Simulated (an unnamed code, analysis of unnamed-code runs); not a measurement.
# V_Cl (0) in a 48-atom cell of SrCl2 (Fm-3m)

Wanted: the geometry of V_Cl at charge 0 in SrCl2 (Fm-3m), and the states that it brings. We take a cell of 48 host atoms with 1 Cl taken out.

Program: the unnamed code. Level of theory: plane-wave PAW DFT, LDA; relaxation and single points of a defect supercell. Results are calculated unless marked as measured.

## Step 1: Starting point

The cell holds 47 atoms: 16 Sr and 31 Cl. Its edges and angles: a = 11.781 Å, b = 11.781 Å, c = 11.781 Å, α = 109.5°, β = 109.5°, γ = 109.5°. It derives from SrCl2 (space group Fm-3m). Nearest the centre at fractional (0.500, 0.500, 0.250): Sr7 at 2.95 Å, Sr10 at 2.95 Å, Sr16 at 2.95 Å, Sr11 at 2.95 Å, Cl41 at 3.40 Å, Cl43 at 3.40 Å, Cl37 at 3.40 Å, Cl38 at 3.40 Å.

Known beforehand: the electronic dielectric constant, 3.02, and the static one, 7.80, from a response run on this crystal (DFPT, PBEsol) at that run's own cell.

The cell's shortest repeat is 11.8 Å.

Spin is on, and the cell's moment is fixed at 1 μB.

## Step 2: Relaxation, LDA

Random displacements of about 0.05 Å break the site symmetry at the start, so that the relaxation can reach a distorted minimum if there is one. Forces are taken at the zone centre alone. The electron count is odd, so at least one spin is unpaired; this run locks the moment at 1 μB.

q0_M1.relax_smeared/input.yaml reads:

```yaml
crystal:
  lattice:
    - [-6.80191776, 6.80191776, 6.80191776]
    - [6.80191776, -6.80191776, 6.80191776]
    - [6.80191776, 6.80191776, -6.80191776]
  atoms:
    - { symbol: Sr, position: [0.0, 0.0, 0.0] }
    - { symbol: Sr, position: [0.0, 0.25, 0.75] }
    - { symbol: Sr, position: [0.0, 0.5, 0.5] }
    - { symbol: Sr, position: [0.0, 0.75, 0.25] }
    - { symbol: Sr, position: [0.25, 0.0, 0.75] }
    - { symbol: Sr, position: [0.25, 0.25, 0.5] }
    - { symbol: Sr, position: [0.25, 0.5, 0.25] }
    - { symbol: Sr, position: [0.25, 0.75, 0.0] }
    - { symbol: Sr, position: [0.5, 0.0, 0.5] }
    - { symbol: Sr, position: [0.5, 0.25, 0.25] }
    - { symbol: Sr, position: [0.5, 0.5, 0.0] }
    - { symbol: Sr, position: [0.5, 0.75, 0.75] }
    - { symbol: Sr, position: [0.75, 0.0, 0.25] }
    - { symbol: Sr, position: [0.75, 0.25, 0.0] }
    - { symbol: Sr, position: [0.75, 0.5, 0.75] }
    - { symbol: Sr, position: [0.75, 0.75, 0.5] }
    - { symbol: Cl, position: [0.0, 0.0, 0.25] }
    - { symbol: Cl, position: [0.0, 0.25, 0.0] }
    - { symbol: Cl, position: [0.0, 0.5, 0.75] }
    - { symbol: Cl, position: [0.0, 0.75, 0.5] }
    - { symbol: Cl, position: [0.25, 0.0, 0.0] }
    - { symbol: Cl, position: [0.25, 0.25, 0.75] }
    - { symbol: Cl, position: [0.25, 0.5, 0.5] }
    - { symbol: Cl, position: [0.25, 0.75, 0.25] }
    - { symbol: Cl, position: [0.5, 0.0, 0.75] }
    - { symbol: Cl, position: [0.5, 0.25, 0.5] }
    - { symbol: Cl, position: [0.5, 0.5, 0.25] }
    - { symbol: Cl, position: [0.5, 0.75, 0.0] }
    - { symbol: Cl, position: [0.75, 0.0, 0.5] }
    - { symbol: Cl, position: [0.75, 0.25, 0.25] }
    - { symbol: Cl, position: [0.75, 0.5, 0.0] }
    - { symbol: Cl, position: [0.75, 0.75, 0.75] }
    - { symbol: Cl, position: [0.0, 0.0, 0.75] }
    - { symbol: Cl, position: [0.0, 0.25, 0.5] }
    - { symbol: Cl, position: [0.0, 0.5, 0.25] }
    - { symbol: Cl, position: [0.0, 0.75, 0.0] }
    - { symbol: Cl, position: [0.25, 0.0, 0.5] }
    - { symbol: Cl, position: [0.25, 0.25, 0.25] }
    - { symbol: Cl, position: [0.25, 0.5, 0.0] }
    - { symbol: Cl, position: [0.25, 0.75, 0.75] }
    - { symbol: Cl, position: [0.5, 0.0, 0.25] }
    - { symbol: Cl, position: [0.5, 0.25, 0.0] }
    - { symbol: Cl, position: [0.5, 0.5, 0.75] }
    - { symbol: Cl, position: [0.5, 0.75, 0.5] }
    - { symbol: Cl, position: [0.75, 0.0, 0.0] }
    - { symbol: Cl, position: [0.75, 0.25, 0.75] }
    - { symbol: Cl, position: [0.75, 0.5, 0.5] }
    - { symbol: Cl, position: [0.75, 0.75, 0.25] }
  supercell: [1, 1, 1]
  defects: [{ vacancy: 26 }]
basis:
  ecutwfc: 340
  xc_grid: 2
hamiltonian:
  xc: lda
kpoints:
  mp_grid: { grid: [1, 1, 1] }
magnetization:
  spin_polarized: true
  initial_magnetization: 1
  spin_locking: { lock_magnetization: hard }
scf:
  occupations: { method: fermi_dirac, width: 0.01 }
  max_iter: 60
output:
  forces: true
  charged_corrections: { epsilon: 3.02, static_epsilon: 7.8 }
relax:
  f_tol: 0.01
  max_steps: 80
  random_displacement: { amplitude: 0.05, seed: 7 }
checkpoint:
  write: "../q0_M1.relax_smeared.run"
  compress: false
  write_wavefunctions: true
  write_every: 100000
```

Command:

```sh
$ dft run input.yaml --threads 4 --pin off --max-ram 7536MiB --backend cpu --events-out ev --progress --plain --runs-dir out
```

Numbers of over 12 decimals in the logs are rounded to 6 here.

Log:

```text
[... repeated set-up lines and file paths are left out, and long positions are rounded to six places ...]
Warning: basis.ecutwfc = 340 eV is below the records' recommended 420 eV, and the density's cutoff is lower with it unless basis.ecutrho_ratio is high enough to keep the records' density cutoff: compare with a run at a higher cutoff
Engine: dft, x86_64-unknown-linux-gnu
Pseudopotentials: kind: paw
Pseudopotential: Sr, paw, valence charge 10, recommended cutoff 420 eV (normal), Sr.paw
Pseudopotential: Cl, paw, valence charge 7, recommended cutoff 420 eV (normal), Cl.paw
Functional definition: SPW92
  exchange = slater_x
  correlation = pw_c
Crystal: 47 atoms, lattice volume = 1258.792 Å³
Basis set: ecut = 340 eV, 17957 PW (Γ), exchange–correlation on 144×144×144 points (8 copies of the dense FFT grid, shifted against one another)
Bands: 236, of which v1, the nominal top of the filled ones, is band 189 counted from 1 (188 counted from 0)
Symmetry: 1 space group operations
k-points: 1
Non-local potential: Sr, projectors of the file, l = 0: 3, l = 1: 2, l = 2: 2
Non-local potential: Cl, projectors of the file, l = 0: 2, l = 1: 2, l = 2: 2
PAW form: soft (Blöchl's): semilocal exchange-correlation on the pseudo side does not see the compensation charge
PAW frozen core: Sr, regenerated for the run's functional, and the local potential with it (the file was generated under x = pbe(κ = 0.804, μ = 0.219515), c = pbe(β = 0.066725))
PAW frozen core: Cl, regenerated for the run's functional, and the local potential with it (the file was generated under x = pbe(κ = 0.804, μ = 0.219515), c = pbe(β = 0.066725))
PAW one-centre angular grid: Sr, 110 points (default); XC on 64 Gauss nodes
PAW one-centre angular grid: Cl, 110 points (default); XC on 64 Gauss nodes
Initial density: superposition of atomic densities (chi_scale 0.1, normalization cell, long waves kept (reshape's long-wave potential 0.18 eV rms))
Starting moments: Σ|m| = 1 μB on 47 of 47 sites
Initial wavefunctions: pseudopotential atomic-orbital guess
Functional: x = slater, c = lda
SCF iter   1: F=—  HF=-87614.245011 eV  |F-HF|=—  |Δ(HF+E_count)|=         —  Δρ=2.30e-2 (↑2.30e-2 ↓2.30e-2)  dr2=5.32e1  dr2_m=3.18e-2  M=1.000 μB ∫|m|=1.022 μB  β_m=0.30  ethr=3.10e-3  ⟨swp⟩=11.0  Hψ=3008  notcnv=0  defer=23
preconditioner: auto → Resta (q_TF=auto, 2.232 Å⁻¹)  ε∞=4.2  [insulator: Δε(μ)=1.214 eV  Ē_g=9.239 eV  σ=0.010 eV  W_gap=1.00  n_scr=224 (ndim 8)  ℏωp=16.5 eV  f_vac=0.006  D(μ)=0.00/eV (n_scr^D=0)  ε∞_Penn≈4.2]
spin=Collinear: Resta preconditioning applied to the charge; magnetization (m = ρ↑ − ρ↓) channel mixes plain (no charge-response kernel on spin).
SCF iter   2: F=—  HF=-87602.141965 eV  |F-HF|=—  |Δ(HF+E_count)|=    1.21e1  Δρ=1.40e-2 (↑1.39e-2 ↓1.40e-2)  dr2=2.19e1  dr2_m=1.70e-2  M=1.000 μB ∫|m|=1.015 μB  β_m=0.54  ethr=3.10e-3  ⟨swp⟩=4.0  Hψ=945  notcnv=0  defer=82
SCF iter   3: F=—  HF=-87592.979045 eV  |F-HF|=—  |Δ(HF+E_count)|=    9.16e0  Δρ=3.63e-3 (↑3.56e-3 ↓3.63e-3)  dr2=1.50e0  dr2_m=6.33e-4  M=1.000 μB ∫|m|=1.016 μB  β_m=0.77  ethr=3.10e-3  ⟨swp⟩=5.0  Hψ=813  notcnv=0  defer=82
SCF iter   4: F=—  HF=-87592.447285 eV  |F-HF|=—  |Δ(HF+E_count)|=   5.32e-1  Δρ=1.36e-3 (↑1.35e-3 ↓1.36e-3)  dr2=1.24e-1  dr2_m=7.78e-5  M=1.000 μB ∫|m|=1.023 μB  β_m=0.86  ethr=3.99e-4  ⟨swp⟩=3.0  Hψ=905  notcnv=0  defer=87
SCF iter   5: F=—  HF=-87592.440046 eV  |F-HF|=—  |Δ(HF+E_count)|=   7.24e-3  Δρ=2.69e-4 (↑2.69e-4 ↓2.66e-4)  dr2=6.33e-3  dr2_m=1.75e-6  M=1.000 μB ∫|m|=1.024 μB  β_m=0.93  ethr=3.28e-5  ⟨swp⟩=4.0  Hψ=779  notcnv=0  defer=87
SCF iter   6: F=—  HF=-87592.444129 eV  |F-HF|=—  |Δ(HF+E_count)|=   4.08e-3  Δρ=6.42e-5 (↑6.38e-5 ↓6.42e-5)  dr2=2.79e-4  dr2_m=7.47e-7  M=1.000 μB ∫|m|=1.023 μB  β_m=0.96  ethr=1.68e-6  ⟨swp⟩=3.0  Hψ=587  notcnv=0  defer=87
SCF iter   7: F=—  HF=-87592.443945 eV  |F-HF|=—  |Δ(HF+E_count)|=   1.85e-4  Δρ=2.33e-5 (↑2.28e-5 ↓2.33e-5)  dr2=3.48e-5  dr2_m=2.96e-8  M=1.000 μB ∫|m|=1.023 μB  β_m=0.93  ethr=7.40e-8  ⟨swp⟩=2.0  Hψ=719  notcnv=0  defer=87
SCF iter   8: F=-87592.443952 eV  HF=-87592.443952 eV  |F-HF|=7.59e-7  |Δ(HF+E_count)|=   7.80e-6  Δρ=5.54e-6 (↑5.54e-6 ↓5.30e-6)  dr2=2.17e-6  dr2_m=8.80e-10  M=1.000 μB ∫|m|=1.023 μB  ethr=6.63e-10  ⟨swp⟩=3.0  Hψ=1691  notcnv=0
SCF 1 converged in 8 iterations: F = -87592.443952 eV  dr2 = 2.17e-6
  greatest PAW one-centre occupation: 0.986 electrons in one spin orbital (limit 2), on the Sr atom at site 10 (counted from 0), in its partial waves of l = 0
relax step   1: F+E_penalty+E_count = -87592.44395158 eV  Δ(F+E_penalty+E_count) = +0.000e0 eV  max|allowed force component| = 2.949e-1 eV/Å  Δτ_max = 0.0000 Å  (8 SCF iters, dr2 threshold 2.50e-6 eV, accepted)
[... the SCF cycles and remarks between the steps are left out from here to the last step ...]
relax step   2: F+E_penalty+E_count = -87592.65870283 eV  Δ(F+E_penalty+E_count) = -2.148e-1 eV  max|allowed force component| = 1.476e-1 eV/Å  Δτ_max = 0.1195 Å  (6 SCF iters, dr2 threshold 5.43e-6 eV, accepted)
relax step   3: F+E_penalty+E_count = -87592.69267760 eV  Δ(F+E_penalty+E_count) = -3.397e-2 eV  max|allowed force component| = 3.486e-3 eV/Å  Δτ_max = 0.0388 Å  (6 SCF iters, dr2 threshold 1.36e-6 eV, accepted)
iter 1 solved again at ethr=2.80e-11 eV; its pass at ethr=3.10e-3 eV (dr2=1.06e-7 eV) is discarded
SCF iter   1: F=—  HF=-87592.692678 eV  |F-HF|=—  |Δ(HF+E_count)|=         —  Δρ=1.16e-6 (↑1.11e-6 ↓1.16e-6)  dr2=1.06e-7  dr2_m=2.00e-10  M=1.000 μB ∫|m|=1.025 μB  β_m=0.30  ethr=2.80e-11  ⟨swp⟩=1.0  Hψ=1314  notcnv=0  defer=87
SCF iter   2: F=-87592.692678 eV  HF=-87592.692678 eV  |F-HF|=1.26e-8  |Δ(HF+E_count)|=   2.40e-9  Δρ=7.85e-7 (↑7.44e-7 ↓7.85e-7)  dr2=5.20e-8  dr2_m=1.25e-10  M=1.000 μB ∫|m|=1.025 μB  ethr=2.65e-11  ⟨swp⟩=2.0  Hψ=916  notcnv=0
SCF 4 converged in 2 iterations: F = -87592.692678 eV  dr2 = 5.20e-8
relax step   4: F+E_penalty+E_count = -87592.69267762 eV  Δ(F+E_penalty+E_count) = -1.819e-8 eV  max|allowed force component| = 3.484e-3 eV/Å  Δτ_max = 0.0000 Å  (2 SCF iters, accepted)
NSCF: frozen V_eff on 1 k-points
the band table was solved once a step of the walk had ended and its energy, with any forces and stress, was formed, with the checks that follow a solve (2234 applications of the Hamiltonian). They found nothing against the state; [...]
SCF converged after 2 iterations
Magnetization: 1.0000 μB (189.0000 up, 188.0000 down)
Absolute magnetization: 1.0248 μB (∫|ρ↑−ρ↓|, with the PAW one-centre terms)
Spin contamination: 0.0007 ħ² per cell (⟨S²⟩ above its minimum at these occupations)
Per-site moments (μB) at R_I (Å): [(0.00144685, 1.211590), (0.00145617, 1.211328), (0.00144986, 1.211572), [... 44 left out ...]
Free energy (F): -87592.692678 eV
Harris-Foulkes:  -87592.692678 eV  (|F-HF|=1.26e-8)
Internal energy: -87592.692678 eV  (E = F + TS)
E sigma→0 (E₀):  -87592.692678 eV
Fermi energy:    7.851085 (↑ 8.072526, ↓ 5.772384) eV
--- Per-component energies (eV) ---
  E_band       = -2211.081837
  E_kinetic    = 8954.695696
  E_local      = -18466.640786  (includes V_loc(G=0)·N_el)
  E_nonlocal   = 4234.908685
  E_hartree    = 5044.825553
  E_xc         = -6050.894293
  E_vxc        = -6383.221419  (∫ρ·V_xc dr)
  E_paw        = -60938.039014  (= ΣΔE_a)
  E_vpaw       = -640.485538  (= ΣTr[D̂ρ^β])
  E_aug_tail   = 0.009843  (compensation charges beyond the density's cutoff)
  E_ewald      = -20382.169772
  E_core_change = 10.611411  (= ΣΔE_core)
  E_smearing   = -0.000000  (= −TS)
  E_closure    = 0.000000  (closes the sum)
  Σ components = -87592.692678   (vs F -87592.692678, Δ=0.00e0)
--- Forces (eV/Å), atoms counted from 1 ---
  atom   1  Sr    -0.00055089     0.00083527    -0.00040546
  atom   2  Sr     0.00004535    -0.00077745    -0.00307708
  [... 4 atoms left out ...]
  atom   7  Sr     0.00031773     0.00104733    -0.00141350
  [... 2 atoms left out ...]
  atom  10  Sr     0.00136562    -0.00054422    -0.00121587
  atom  11  Sr    -0.00082355    -0.00112963     0.00098262
  [... 4 atoms left out ...]
  atom  16  Sr     0.00215244    -0.00127649    -0.00180383
  [... 20 atoms left out ...]
  atom  37  Cl    -0.00129125    -0.00197371    -0.00314072
  atom  38  Cl    -0.00015474    -0.00174055     0.00079205
  [... 2 atoms left out ...]
  atom  41  Cl     0.00104505     0.00165668     0.00095797
  [... 1 atom left out ...]
  atom  43  Cl     0.00229698    -0.00192864    -0.00274407
  [... 2 atoms left out ...]
  atom  46  Cl    -0.00089324     0.00348475     0.00143092
  atom  47  Cl    -0.00158520    -0.00172808    -0.00171709
  max |Σ_I F_I| component: 3.19e-5 eV/Å
--- Band table (eV) ---
  k-point 0 ↑: bands = ["-29.0555", "-29.0516", "-29.0515", "-29.0509", [... 228 left out ...] "10.6648", "11.0214", "11.0215", "11.0216"]
  k-point 0 ↓: bands = ["-29.0543", "-29.0507", "-29.0505", "-29.0499", [... 228 left out ...] "10.7109", "11.0380", "11.0381", "11.0381"]
--- Relaxed structure (4 steps of the walk, 4 accepted, 0 SCFs on fresh bases) ---
  F+E_penalty+E_count = -87592.69267762 eV   max|allowed force component| = 3.484e-3 eV/Å
  atoms:
    - { symbol: Sr, position: [0.000421, 0.001274, 0.000619] }
    - { symbol: Sr, position: [0.000329, 0.250904, 0.750862] }
    [... 4 atoms left out ...]
    - { symbol: Sr, position: [0.246828, 0.500049, 0.249744] }
    [... 2 atoms left out ...]
    - { symbol: Sr, position: [0.499158, 0.247381, 0.249573] }
    - { symbol: Sr, position: [0.499208, 0.500020, -0.002598] }
    [... 4 atoms left out ...]
    - { symbol: Sr, position: [0.751792, 0.752526, 0.502160] }
    [... 20 atoms left out ...]
    - { symbol: Cl, position: [0.254468, 0.255202, 0.249825] }
    - { symbol: Cl, position: [0.254170, 0.499994, 0.004722] }
    [... 2 atoms left out ...]
    - { symbol: Cl, position: [0.499118, 0.254873, 0.004575] }
    [... 1 atom left out ...]
    - { symbol: Cl, position: [0.499386, 0.744941, 0.494680] }
    [... 2 atoms left out ...]
    - { symbol: Cl, position: [0.743906, 0.499933, 0.494489] }
    - { symbol: Cl, position: [0.744391, 0.745157, 0.249812] }
```

It took 17 s on 4 threads of Intel Xeon Platinum 8488C (Sapphire Rapids), shared host; peak memory 1.5 GiB; 63 s of CPU time.

The steps of the relaxation:

| step | energy less that of the first step (eV) | largest force component (eV/Å) |
| --- | --- | --- |
| 1 | 0.0000 | 0.2949 |
| 2 | -0.2148 | 0.1476 |
| 3 | -0.2487 | 0.0035 |
| 4 | -0.2487 | 0.0035 |

The atoms that moved most (Å, from the sites as typed, ahead of the random displacement, the mean shift of all atoms taken out):

| atom | dx | dy | dz | length |
| --- | --- | --- | --- | --- |
| Cl46 | 0.000 | -0.071 | -0.001 | 0.071 |
| Cl37 | 0.000 | 0.001 | 0.071 | 0.071 |
| Cl43 | -0.070 | 0.002 | 0.001 | 0.070 |
| Cl38 | 0.000 | 0.068 | 0.000 | 0.068 |
| Cl41 | 0.067 | 0.000 | 0.000 | 0.067 |
| Cl47 | 0.001 | 0.001 | -0.066 | 0.066 |
| Sr16 | 0.016 | 0.017 | 0.018 | 0.030 |
| Cl40 | -0.018 | 0.016 | -0.018 | 0.030 |

The largest force component ends at 0.0035 eV/Å, within the tolerance of 0.01 eV/Å. The energy fell by 0.25 eV, counted from the randomly displaced start.

Neighbours of the ideal centre at the end:

| atom | distance (Å) |
| --- | --- |
| Sr16 | 2.971 |
| Sr10 | 2.971 |
| Sr11 | 2.973 |
| Sr7 | 2.982 |
| Cl46 | 3.322 |
| Cl41 | 3.331 |
| Cl47 | 3.331 |
| Cl37 | 3.334 |
| Cl43 | 3.335 |
| Cl38 | 3.340 |

(Continued in part 2 of 2.)

[Logs are printed without paths, hosts, clocks, repeated set-up lines and the standing remarks that a program may print on its own settings, such as how far it seeks lower states.]

[Hosts, paths, dates, database ids (printed as entryN), source tags and the programs' standing remarks are cut or masked in the printed files.]

[A defect's name tells the site on which it was built; relaxed atoms can leave that site.]

[For some hosts the program warned that the k-mesh of the response run may be too coarse for force constants and the static dielectric constant; such warnings are not shown here.]
